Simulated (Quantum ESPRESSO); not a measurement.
# SrMoO3: parallel moments in the primitive cell, part 2 of 2

Aim: the moments that SrMoO3 holds when they start parallel.

Quantum ESPRESSO 7.5; PBE; plane waves with GBRV 1.5 PBE potentials, no spin-orbit coupling.

So far: The structure; Start 1: ferro +.

**3. Run 2 (no spin polarisation)**

The input, pw.in:

```
&CONTROL
  calculation = 'scf'
  prefix = 'pwscf'
  outdir = './tmp'
  pseudo_dir = './pseudo'
  disk_io = 'nowf'
  tprnfor = .true.
  tstress = .true.
/
&SYSTEM
  ibrav = 0
  celldm(1) = 8
  nat = 5
  ntyp = 3
  ecutwfc = 40
  ecutrho = 280
  nbnd = 30
  occupations = 'smearing'
  smearing = 'fd'
  degauss = 0.00999582
/
&ELECTRONS
  conv_thr = 1d-08
  electron_maxstep = 150
  mixing_beta = 0.3
/
ATOMIC_SPECIES
Sr     87.6200 sr_pbe_v1.uspp.F.UPF
Mo     95.9500 mo_pbe_v1.uspp.F.UPF
O      15.9990 o_pbe_v1.2.uspp.F.UPF
CELL_PARAMETERS alat
   0.9638970924874    0.0000000000000    0.0000000000000
   0.0000000000000    0.9638970924874    0.0000000000000
   0.0000000000000    0.0000000000000    0.9638970924874
ATOMIC_POSITIONS crystal
Sr      0.5000000000    0.5000000000    0.5000000000
Mo      0.0000000000    0.0000000000    0.0000000000
O       0.5000000000    0.0000000000    0.0000000000
O       0.0000000000    0.5000000000    0.0000000000
O       0.0000000000    0.0000000000    0.5000000000
K_POINTS automatic
6 6 6 0 0 0
```

On the command line:

```
OMP_NUM_THREADS=1 mpirun -n 2 pw.x -nk 2 -in pw.in > pw.out
```

What it wrote:

```text
[banner, memory and clock lines left out]
Program PWSCF v.7.5 starts

     Message from routine setup:
     using ibrav=0 with symmetry is DISCOURAGED, use correct ibrav instead

     bravais-lattice index     =            0
     lattice parameter (alat)  =       8.0000  a.u.
     unit-cell volume          =     458.5239 (a.u.)^3
     number of atoms/cell      =            5
     number of atomic types    =            3
     number of electrons       =        42.00
     number of Kohn-Sham states=           30
     kinetic-energy cutoff     =      40.0000  Ry
     charge density cutoff     =     280.0000  Ry
     scf convergence threshold =      1.0E-08
     mixing beta               =       0.3000
     number of iterations used =            8  plain     mixing
     Exchange-correlation= SLA  PW   PBE  PBE
                           (   1   4   3   4   0   0   0)

     celldm(1)=   8.000000  celldm(2)=   0.000000  celldm(3)=   0.000000
     celldm(4)=   0.000000  celldm(5)=   0.000000  celldm(6)=   0.000000

     crystal axes: (cart. coord. in units of alat)
               a(1) = (   0.963897   0.000000   0.000000 )
               a(2) = (   0.000000   0.963897   0.000000 )
               a(3) = (   0.000000   0.000000   0.963897 )

     reciprocal axes: (cart. coord. in units 2 pi/alat)
               b(1) = (  1.037455  0.000000  0.000000 )
               b(2) = (  0.000000  1.037455  0.000000 )
               b(3) = (  0.000000  0.000000  1.037455 )

     PseudoPot. # 1 for Sr read from file:
     sr_pbe_v1.uspp.F.UPF
     Pseudo is Ultrasoft + core correction, Zval = 10.0

     PseudoPot. # 2 for Mo read from file:
     mo_pbe_v1.uspp.F.UPF
     Pseudo is Ultrasoft + core correction, Zval = 14.0

     PseudoPot. # 3 for O  read from file:
     o_pbe_v1.2.uspp.F.UPF
     Pseudo is Ultrasoft + core correction, Zval =  6.0

     atomic species   valence    mass     pseudopotential
     Sr               10.00    87.62000     Sr( 1.00)
     Mo               14.00    95.95000     Mo( 1.00)
     O                 6.00    15.99900     O ( 1.00)

     48 Sym. Ops., with inversion, found

   Cartesian axes

     site n.     atom                  positions (alat units)
         1        Sr     tau(   1) = (   0.4819485   0.4819485   0.4819485  )
         2        Mo     tau(   2) = (   0.0000000   0.0000000   0.0000000  )
         3        O      tau(   3) = (   0.4819485   0.0000000   0.0000000  )
         4        O      tau(   4) = (   0.0000000   0.4819485   0.0000000  )
         5        O      tau(   5) = (   0.0000000   0.0000000   0.4819485  )

     number of k points=    20  Fermi-Dirac smearing, width (Ry)=  0.0100
                       cart. coord. in units 2pi/alat
        k(    1) = (   0.0000000   0.0000000   0.0000000), wk =   0.0092593
        k(    2) = (   0.0000000   0.0000000   0.1729092), wk =   0.0555556
        k(    3) = (   0.0000000   0.0000000   0.3458184), wk =   0.0555556
        k(    4) = (   0.0000000   0.0000000  -0.5187276), wk =   0.0277778
        k(    5) = (   0.0000000   0.1729092   0.1729092), wk =   0.1111111
        [... 15 further k-points ...]

     Dense  grid:    36257 G-vectors     FFT dimensions: (  45,  45,  45)

     Smooth grid:    15515 G-vectors     FFT dimensions: (  32,  32,  32)

     Check: negative core charge=   -0.000002

     Initial potential from superposition of free atoms

     starting charge      41.9653, renormalised to      42.0000

     negative rho (up, down):  6.324E-02 0.000E+00
     Starting wfcs are   38 randomized atomic wfcs

     Self-consistent Calculation

     iteration #  1     ecut=    40.00 Ry     beta= 0.30
     Davidson diagonalization with overlap
     ethr =  1.00E-02,  avg # of iterations =  2.0

     negative rho (up, down):  6.353E-02 0.000E+00

     total energy              =    -306.55547013 Ry
     estimated scf accuracy    <       1.41603460 Ry

     iteration #  2     ecut=    40.00 Ry     beta= 0.30
     Davidson diagonalization with overlap
     ethr =  3.37E-03,  avg # of iterations =  2.0

     negative rho (up, down):  6.401E-02 0.000E+00

     total energy              =    -306.81455261 Ry
     estimated scf accuracy    <       0.08918487 Ry

     [... further iterations left out ...]

     iteration #  9     ecut=    40.00 Ry     beta= 0.30
     Davidson diagonalization with overlap
     ethr =  1.54E-09,  avg # of iterations =  2.0

     negative rho (up, down):  6.600E-02 0.000E+00

     total energy              =    -306.82016128 Ry
     estimated scf accuracy    <       0.00000002 Ry

     iteration # 10     ecut=    40.00 Ry     beta= 0.30
     Davidson diagonalization with overlap
     ethr =  3.91E-11,  avg # of iterations =  3.1

     negative rho (up, down):  6.600E-02 0.000E+00

     End of self-consistent calculation

     [... lines left out ...]
     the Fermi energy is    12.6228 ev

!    total energy              =    -306.82016143 Ry
     estimated scf accuracy    <          8.6E-09 Ry
     smearing contrib. (-TS)   =      -0.01150609 Ry
     internal energy E=F+TS    =    -306.80865535 Ry

     The total energy is F=E-TS. E is the sum of the following terms:
     one-electron contribution =     -84.90136024 Ry
     hartree contribution      =      65.11808411 Ry
     xc contribution           =     -59.47352865 Ry
     ewald contribution        =    -227.55185056 Ry

     convergence has been achieved in  10 iterations

     negative rho (up, down):  6.600E-02 0.000E+00

     Forces acting on atoms (cartesian axes, Ry/au):

     atom    1 type  1   force =     0.00000000    0.00000000    0.00000000
     atom    2 type  2   force =     0.00000000    0.00000000    0.00000000
     atom    3 type  3   force =     0.00000000    0.00000000    0.00000000
     atom    4 type  3   force =     0.00000000    0.00000000    0.00000000
     atom    5 type  3   force =     0.00000000    0.00000000    0.00000000

     Total force =     0.000000     Total SCF correction =     0.000000

     Computing stress (Cartesian axis) and pressure

     negative rho (up, down):  6.600E-02 0.000E+00
          total   stress  (Ry/bohr**3)                   (kbar)     P=      -96.14
  -0.00065354   0.00000000   0.00000000          -96.14        0.00        0.00
   0.00000000  -0.00065354   0.00000000            0.00      -96.14        0.00
   0.00000000   0.00000000  -0.00065354            0.00        0.00      -96.14
```

Run time: 11 s. Hardware: 2 MPI ranks of Arm Neoverse V2, shared host; peak memory 0.26 GiB.

Numbers from this step:

* smearing term TS: 0.1565 eV
* pressure: -9.614 GPa
* final state: non-magnetic (no spin polarisation)

**4. A faulty input**

One input was spoiled on purpose, to see how the program answers.

The input, pw.in:

```
&CONTROL
  calculation = 'scf'
  prefix = 'pwscf'
  outdir = './tmp'
  pseudo_dir = './pseudo'
  disk_io = 'nowf'
  tprnfor = .true.
  tstress = .true.
/
&SYSTEM
  ibrav = 0
  nat = 5
  ntyp = 3
  ecutwfc = 40
  ecutrho = 280
  nbnd = 31
  occupations = 'smearing'
  smearing = 'fd'
  degauss = 0.00999582
  nspin = 2
  starting_magnetization(1) = 0
  starting_magnetization(2) = 0.1429
  starting_magnetization(3) = 0
/
&ELECTRONS
  conv_thr = 1d-08
  electron_maxstep = 60
  mixing_beta = 0.003
  mixing_ndim = 1
/
ATOMIC_SPECIES
Sr     87.6200 sr_pbe_v1.uspp.F.UPF
Mo     95.9500 mo_pbe_v1.uspp.F.UPF
O      15.9990 o_pbe_v1.2.uspp.F.UPF
CELL_PARAMETERS angstrom
   4.0805790000    0.0000000000    0.0000000000
   0.0000000000    4.0805790000    0.0000000000
   0.0000000000    0.0000000000    4.0805790000
ATOMIC_POSITIONS crystal
Sr      0.5000000000    0.5000000000    0.5000000000
Mo      0.0000000000    0.0000000000    0.0000000000
O       0.5000000000    0.0000000000    0.0000000000
O       0.0000000000    0.5000000000    0.0000000000
O       0.0000000000    0.0000000000    0.5000000000
K_POINTS automatic
6 6 6 0 0 0
```

What it wrote:

```text
     [... lines left out ...]
Program PWSCF v.7.5 starts
     [... lines left out ...]
     number of atoms/cell      =            5
     [... lines left out ...]
     number of electrons       =        42.00
     number of Kohn-Sham states=           31
     kinetic-energy cutoff     =      40.0000  Ry
     charge density cutoff     =     280.0000  Ry
     scf convergence threshold =      1.0E-08
     [... lines left out ...]
     48 Sym. Ops., with inversion, found
     [... lines left out ...]
     number of k points=    20  Fermi-Dirac smearing, width (Ry)=  0.0100
     [... lines left out ...]
     iteration # 60     ecut=    40.00 Ry     beta= 0.00
     [... lines left out ...]
     estimated scf accuracy    <       0.01609695 Ry
     total magnetization       =     0.01 Bohr mag/cell
     absolute magnetization    =     0.06 Bohr mag/cell
     [... lines left out ...]
     convergence NOT achieved after  60 iterations: stopping
[key lines of the parts left out:]
total energy              =    -306.82298657 Ry
```

Run time: 77 s. Hardware: 2 MPI ranks; peak memory 0.33 GiB.

Residual by cycle:

cycle, log10 residual and a bar from the least value:
```
        1        1.3 ##############################
        6        0.0 ##########
       12       -0.1 #########
       17       -0.1 ########
       22       -0.2 #######
       28       -0.3 ######
       33       -0.3 #####
       39       -0.4 ###
       44       -0.5 ###
       49       -0.5 ##
       55       -0.6 #
       60       -0.7
```

No converged result was reached; the numbers in the log don't describe the system.

After 60 cycles the residual stands at 0.22, against 0.48 at cycle 31 and a least value of 0.22. The cap of 60 cycles in the input ended the loop.

The fault put into the input: mixing far too weak.

**5. Ranking**

An order is kept where moments of 0.15 μB or more survive with the typed signs; meshes match where a doubled cell samples the same k points as the first cell.

Orders:

| start | final state | typed order kept | energy over the lowest (meV a seeded atom) | largest site moment (μB) | net moment (μB a cell of the first run) | mesh matched | CPU time (s) |
| --- | --- | --- | --- | --- | --- | --- | --- |
| ferro + | non-magnetic | no | 0.05498 | 0.003716 | 0.007039 | yes | 46.86 |
| no spin polarisation | non-magnetic | - | 0 | 0 | 0 | yes | 21.66 |

**6. What came out**

| Item | Value |
| --- | --- |
| state found | non-magnetic (from ferro + and no spin polarisation) |
| largest site moment | 0 μB |

In words: The lowest state carries no moment, and no start kept one. No opposed start was run, so this says nothing of the order that the crystal takes. Energies are free energies at an electronic temperature of 1580 K, which lowers moments and differences where the moments are itinerant.

[Logs and program files are shortened in this print: banners, set-up blocks, solver, clock and traceback lines can be left out without a mark of their own.]

[Logs are printed without paths, hosts, clocks, repeated set-up lines and the standing remarks that a program may print on its own settings, such as how far it seeks lower states.]

[Hosts, paths, dates, database ids (printed as entryN), source tags and the programs' standing remarks are cut or masked in the printed files.]

[Where a cell is said to come from a database of computed structures, the database is the Materials Project.]
